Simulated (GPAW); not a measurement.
# Collinear magnetic orders of MnHO2 with GPAW, part 2 of 2

Aim: find out whether MnHO2 carries moments, and which collinear order costs least.

GPAW 26.7.0; LDA; plane waves with GPAW's PAW setups, scalar-relativistic.

So far. Step 2 (Run 1 (ferro +)): After 12 cycles the largest moment stands at 3.55 μB. Step 3 (Run 2 (antiferro q=(0,1/2,0) +-)): It lies 137 meV a seeded atom under the first start, and its largest moment is 3.37 μB against 3.55 μB.

## 4. Start 3: antiferro q=(1/2,1/2,1/2) +-

Reversing part of the moments tests the sign of the couplings between them.

The cell is doubled to 8 atoms to hold this order. Its mesh is chosen so that both cells sample the same points.

Contents of order3.py:

```python
import json
import numpy as np
from ase import Atoms
from ase.parallel import paropen, parprint
from gpaw import GPAW

atoms = Atoms(['Mn', 'Mn', 'H', 'H', 'O', 'O', 'O', 'O'],
    cell=[[5.65934643, -2.88812905, 0.0],
         [5.65934643, 0.0, 0.0],
         [1.39841788, -1.44406452, 4.53135542]],
    scaled_positions=[[0.9906128, 0.97790659, 0.01877441],
         [0.4906128, 0.97790659, 0.01877441],
         [0.7226396, 0.48433956, 0.55472081],
         [0.2226396, 0.48433956, 0.55472081],
         [0.60876454, 0.55517488, 0.78247092],
         [0.10876454, 0.55517488, 0.78247092],
         [0.88558981, 0.38962752, 0.22882038],
         [0.38558981, 0.38962752, 0.22882038]],
    pbc=True,
    magmoms=[4.5, -4.5, 0.0, 0.0, 0.0, 0.0, 0.0, 0.0])
atoms.calc = GPAW(mode={'name': 'pw', 'ecut': 350.0},
    xc='LDA',
    kpts={'size': (3, 6, 6), 'gamma': True},
    occupations={'name': 'fermi-dirac', 'width': 0.02},
    convergence={'density': 1e-05, 'energy': 1e-05},
    maxiter=200,
    eigensolver='davidson',
    symmetry={'tolerance': 1e-4},
    txt='order3.txt')
e = atoms.get_potential_energy(force_consistent=True)
res = {'free_energy': e, 'energy_sigma0': atoms.get_potential_energy(), 'fermi_energy': atoms.calc.get_fermi_level()}
res['moments'] = atoms.get_magnetic_moments().tolist()
res['total'] = atoms.get_magnetic_moment()
parprint('site moments (muB):', np.round(res['moments'], 3))
parprint(f"total moment: {res['total']:.3f} muB")
parprint(f'free energy: {e:.6f} eV')
atoms.calc.write('order3.gpw')
with paropen('results.json', 'w') as f:
    json.dump(res, f)
```

Started as:

```bash
> OMP_NUM_THREADS=1 python3 order3.py > order3.log
```

Numbers of over 12 decimals in the logs are rounded to 6 here.

What it wrote:

```text
UserWarning: The angles between your unit-cell vectors are 73.6, 67.4 and 27.0 degrees.  Results may be wrong!  Please Niggli-reduce your unit-cell so that the angles are closer to 90 degrees:

  from ase.build import niggli_reduce
  niggli_reduce(atoms)

site moments (muB): [ 3.409e+00 -3.409e+00  2.000e-03 -2.000e-03 -1.100e-02  1.100e-02
 -7.000e-03  7.000e-03]
total moment: 0.000 muB
free energy: -47.722654 eV

[...]
|         34 |         8.471 |     0.000 |         8.471 |     0.000 |
|         35 |        12.287 |     0.000 |        12.287 |     0.000 |
|        ... |               |           |               |           |
|         37 |        13.125 |     0.000 |        13.125 |     0.000 |

Gap: 0.625 eV
Transition (v -> c):
  (s=0, k=0, n=27, [0.00, 0.00, 0.00]) -> (s=0, k=19, n=28, [0.00, 0.50, 0.50])
Direct/indirect transitions are different
Direct gap: 0.661 eV
Transition at: (s=0, k=0, n=27, [0.00, 0.00, 0.00])


[key lines of the parts left out:]
Free energy:     -47.722654
Converged in 13 steps
dipole moment: (30.162521, -0.135435, -18.612908)  # |e|*Ang
Fermi level: 5.018
```

It took 2.8 min on 1 MPI rank of Arm Neoverse V1, shared host; peak memory 0.26 GiB.

The program warns that the cell vectors are strongly skewed. A reduced cell would be the safer input.

Spin moment in the augmentation sphere by atom:

| atom | spin moment in the augmentation sphere (μB) |
| --- | --- |
| Mn1 | 3.41 |
| Mn2 | -3.41 |
| H3 | 0.00 |
| H4 | 0.00 |
| O5 | -0.01 |
| O6 | 0.01 |
| O7 | -0.01 |
| O8 | 0.01 |

This step gave:

| Quantity | Value |
| --- | --- |
| magnetization | 0 μB |
| final state | antiferromagnetic |

It lies 80.6 meV a seeded atom under the first start, and its largest moment is 3.41 μB against 3.55 μB.

## 5. Start 4: no spin polarisation

This run holds no moments, which gives a state to set the others against.

Contents of nospin.py:

```python
import json
import numpy as np
from ase import Atoms
from ase.parallel import paropen, parprint
from gpaw import GPAW

atoms = Atoms(['Mn', 'H', 'O', 'O'],
    cell=[[2.82967322, -1.44406452, 0.0],
         [2.82967322, 1.44406452, 0.0],
         [-1.43125534, 0.0, 4.53135542]],
    scaled_positions=[[0.97790659, 0.97790659, 0.01877441],
         [0.48433956, 0.48433956, 0.55472081],
         [0.55517488, 0.55517488, 0.78247092],
         [0.38962752, 0.38962752, 0.22882038]],
    pbc=True)
atoms.calc = GPAW(mode={'name': 'pw', 'ecut': 350.0},
    xc='LDA',
    kpts={'size': (6, 6, 6), 'gamma': True},
    occupations={'name': 'fermi-dirac', 'width': 0.02},
    convergence={'density': 1e-05, 'energy': 1e-05},
    maxiter=200,
    eigensolver='davidson',
    symmetry={'tolerance': 1e-4},
    txt='nospin.txt')
e = atoms.get_potential_energy(force_consistent=True)
res = {'free_energy': e, 'energy_sigma0': atoms.get_potential_energy(), 'fermi_energy': atoms.calc.get_fermi_level()}
parprint(f'free energy: {e:.6f} eV')
atoms.calc.write('nospin.gpw')
with paropen('results.json', 'w') as f:
    json.dump(res, f)
```

Started as:

```bash
> OMP_NUM_THREADS=1 python3 nospin.py > nospin.log
```

What it wrote:

```text
free energy: -22.692661 eV

--- nospin.txt ---
Input parameters:
  mode=PW(ecut=350.0),
  convergence={'density': 1e-05, 'energy': 1e-05},
  eigensolver=Davidson(niter=2),
  kpts=MonkhorstPack(size=(6, 6, 6), gamma=True),
  maxiter=200,
  occupations=Occupations(name='fermi-dirac', width=0.02),
  symmetry=Symmetry(tolerance=0.0001),
  xc=XC(name='LDA')

Diagonalizing LCAO Hamiltonian
Converting LCAO to pw mode

[...]
|          0 |       -74.258 |     2.000 |
|        ... |               |           |
|          7 |        -0.815 |     2.000 |
|          8 |        -0.777 |     2.000 |
|          9 |         1.487 |     2.000 |
|         10 |         1.532 |     2.000 |
[...]
|         17 |         8.183 |     0.000 |
|         18 |        12.427 |     0.000 |
|         19 |        16.408 |     0.000 |
|         20 |        18.636 |     0.000 |

No gap
No difference between direct/indirect transitions


[key lines of the parts left out:]
Free energy:     -22.692661
Converged in 13 steps
dipole moment: (14.929661, -0.000000, -9.296720)  # |e|*Ang
Fermi level: 4.655
```

It took 19 s on 1 MPI rank; peak memory 0.15 GiB.

Read from the output:

* final state: non-magnetic (no spin polarisation)

It lies 1088 meV a seeded atom over the first start.

## 6. Another try

A slip in the input shows what the program catches and what it lets pass.

Contents of run.py:

```python
import json
import numpy as np
from ase import Atoms
from ase.parallel import paropen, parprint
from gpaw import GPAW

atoms = Atoms(['Mn', 'H', 'O', 'O'],
    cell=[[2.82967322, -1.44406452, 0.0],
         [2.82967322, 1.44406452, 0.0],
         [-1.43125534, 0.0, 4.53135542]],
    scaled_positions=[[0.97790659, 0.97790659, 0.01877441],
         [0.48433956, 0.48433956, 0.55472081],
         [0.55517488, 0.55517488, 0.78247092],
         [0.38962752, 0.38962752, 0.22882038]],
    pbc=True,
    magmoms=[4.5, 0.0, 0.0, 0.0])
atoms.calc = GPAW(mode={'name': 'pw', 'ecut': 350.0},
    xc='LDA',
    kpts={'size': (6, 6, 6), 'gamma': True},
    occupations={'name': 'fermi-dirac', 'width': 0.02},
    convergence={'density': 1e-05, 'energy': 1e-05},
    maxiter=75,
    mixer={'name': 'pulay', 'beta': 0.8, 'nmaxold': 1, 'weight': 1},
    eigensolver='davidson',
    symmetry={'tolerance': 1e-4},
    txt='run.txt')
e = atoms.get_potential_energy(force_consistent=True)
res = {'free_energy': e, 'energy_sigma0': atoms.get_potential_energy(), 'fermi_energy': atoms.calc.get_fermi_level()}
res['moments'] = atoms.get_magnetic_moments().tolist()
res['total'] = atoms.get_magnetic_moment()
parprint('site moments (muB):', np.round(res['moments'], 3))
parprint(f"total moment: {res['total']:.3f} muB")
parprint(f'free energy: {e:.6f} eV')
atoms.calc.write('run.gpw')
with paropen('results.json', 'w') as f:
    json.dump(res, f)
```

Started as:

```bash
> OMP_NUM_THREADS=1 python3 run.py > run.log
```

What it wrote:

```text
gpaw.KohnShamConvergenceError

--- run.txt ---
Input parameters:
  mode=PW(ecut=350.0),
  convergence={'density': 1e-05, 'energy': 1e-05},
  eigensolver=Davidson(niter=2),
  kpts=MonkhorstPack(size=(6, 6, 6), gamma=True),
  maxiter=75,
  mixer=Pulay(name='pulay', nmaxold=1, beta=0.8, weight=1, sigma=0.015, g_ss=None),
  occupations=Occupations(name='fermi-dirac', width=0.02),
  symmetry=Symmetry(tolerance=0.0001),
  xc=XC(name='LDA')

Diagonalizing LCAO Hamiltonian
Converting LCAO to pw mode

       O

       H
       O

                Mn

Atoms  # Å, Bohr magnetons
|   | symbol |        x |         y |        z |    initial magnetic moments |
|---|--------|----------|-----------|----------|-----------------------------|
| 0 |     Mn | 5.507441 |  0.000000 | 0.085074 | ( 0.0000,  0.0000,  4.5000) |
| 1 |      H | 1.947098 | -0.000000 | 2.513637 | ( 0.0000,  0.0000,  0.0000) |
| 2 |      O | 2.022011 |  0.000000 | 3.545654 | ( 0.0000,  0.0000,  0.0000) |
| 3 |      O | 1.877537 |  0.000000 | 1.036866 | ( 0.0000,  0.0000,  0.0000) |

Number of symmetries: 2

BZ-sampling:
  Number of BZ points: 216
  Number of IBZ points: 68

  Monkhorst-Pack size: [6, 6, 6]
  Monkhorst-Pack shift: [0.083333, 0.083333, 0.083333]

Plane wave coefficients: 568
Cutoff: 350.0 eV

Spin-components: 2 (collinear spins)
Bands:           22
Projectors:      19
Spin-degeneracy: 1
Datatype:        complex128

Parallelization:
  kpt:    1
  domain: 1
  band:   1

Density:
  Valence electrons: 28.0
  Components: 2
  Grid points: [14 14 21]
  Charge: 0.0  # |e|

Potential:
  Grid points: [14 14 21]

[... setups left out ...]
Reference energy: -35523.417069  # eV

convergence criteria:
- Maximum integral of absolute [dens]ity change: 1e-05 electrons / valence electron
- Maximum [total energy] change in last 3 cyles: 1e-05 eV / valence electron
- Maximum integral of absolute [eigenst]ate change: 4e-08 eV^2 / valence electron
maximum number of iterations: 75

SCF iterations
|iter     |      energy | eigst |  dens |  magmom |
|---------|-------------|-------|-------|---------|
|iter:   1|       0s |  -24.831363 | +0.08 |       |  +4.5023|
|iter:   2|       3s |  -31.243251 | -0.43 | -0.94 |  +4.1005|
|iter:   3|       6s | -227.490135 | +0.97 | -0.49 |  +1.9536|
|iter:   4|       8s | -738.778238 | +1.70 | -0.18 |  +0.3938|
|iter:   5|      11s |-1450.915650 | +2.82 | +0.02 |  +0.1522|
|iter:   6|      14s |-2406.245181 | +3.13 | +0.17 |  +0.0283|
|iter:   7|      16s |-1472.574319 | +3.07 | +0.18 |  +0.0057|
|iter:   8|      19s |-2312.910667 | +2.80 | +0.18 |  +0.0357|
|iter:   9|      22s |-1488.776921 | +3.09 | +0.18 |  -0.0008|
[...]
[... 55 iterations left out ...]
[...]
|iter:  72|     190s |-2307.893719 | +2.77 | +0.18 |  -0.0562|
|iter:  73|     192s |-1489.932999 | +3.09 | +0.18 |  -0.0261|
|iter:  74|     195s |-2305.333631 | +2.77 | +0.18 |  -0.0053|
|iter:  75|     197s |-1492.782257 | +3.09 | +0.18 |  +0.0035|
```

Wall time 3.4 min (1 MPI rank); peak memory 0.16 GiB.

No converged result was reached; the numbers in the log don't describe the system.

The fault put into the input: mixing far too strong.

Taking so much of each cycle's output makes the cycles overshoot; a small step or a mixer with history is the cure.

## 7. The states side by side

These are free energies at a smearing of 0.02 eV, so its entropy term is in the differences. They are divided by the number of seeded atoms, so that cells of unlike size compare. Wavevectors q in the names are fractions of the reciprocal vectors of the first run's cell.

Orders:

| start | final state | typed order kept | energy over the lowest (meV a seeded atom) | largest site moment (μB) | net moment (μB a primitive cell) | mesh matched | CPU time (s) |
| --- | --- | --- | --- | --- | --- | --- | --- |
| ferro + | ferromagnetic | yes | 137.1 | 3.553 | 3.988 | yes | 34.16 |
| antiferro q=(0,1/2,0) +- | antiferromagnetic | yes | 0 | 3.37 | 0 | yes | 98.99 |
| antiferro q=(1/2,1/2,1/2) +- | antiferromagnetic | yes | 56.53 | 3.409 | 0 | yes | 169.5 |
| no spin polarisation | non-magnetic | - | 1225 | 0 | 0 | yes | 19.49 |

## 8. Outcome

```json
{
 "lowest state found": "antiferromagnetic (typed antiferro q=(0,1/2,0) +-)",
 "largest site moment": "3.37 μB",
 "next state": "antiferromagnetic, 56.5 meV a seeded atom higher",
 "energy gained by spin polarisation": "1225 meV a seeded atom"
}
```

**Reading.** The lowest state found is antiferromagnetic, reached from the start antiferro q=(0,1/2,0) +-, with moments up to 3.37 μB. The next state costs 57 meV a seeded atom. Forming the largest moments gains far more than ordering them, so they should outlast the ordering temperature. This is the lowest of 4 finished starts, no proof of the ground state.

[Logs and program files are shortened in this print: banners, set-up blocks, solver, clock and traceback lines can be left out without a mark of their own.]

[Logs are printed without paths, hosts, clocks, repeated set-up lines and the standing remarks that a program may print on its own settings, such as how far it seeks lower states.]

[Hosts, paths, dates, database ids (printed as entryN), source tags and the programs' standing remarks are cut or masked in the printed files.]

[Where a cell is said to come from a database of computed structures, the database is the Materials Project.]
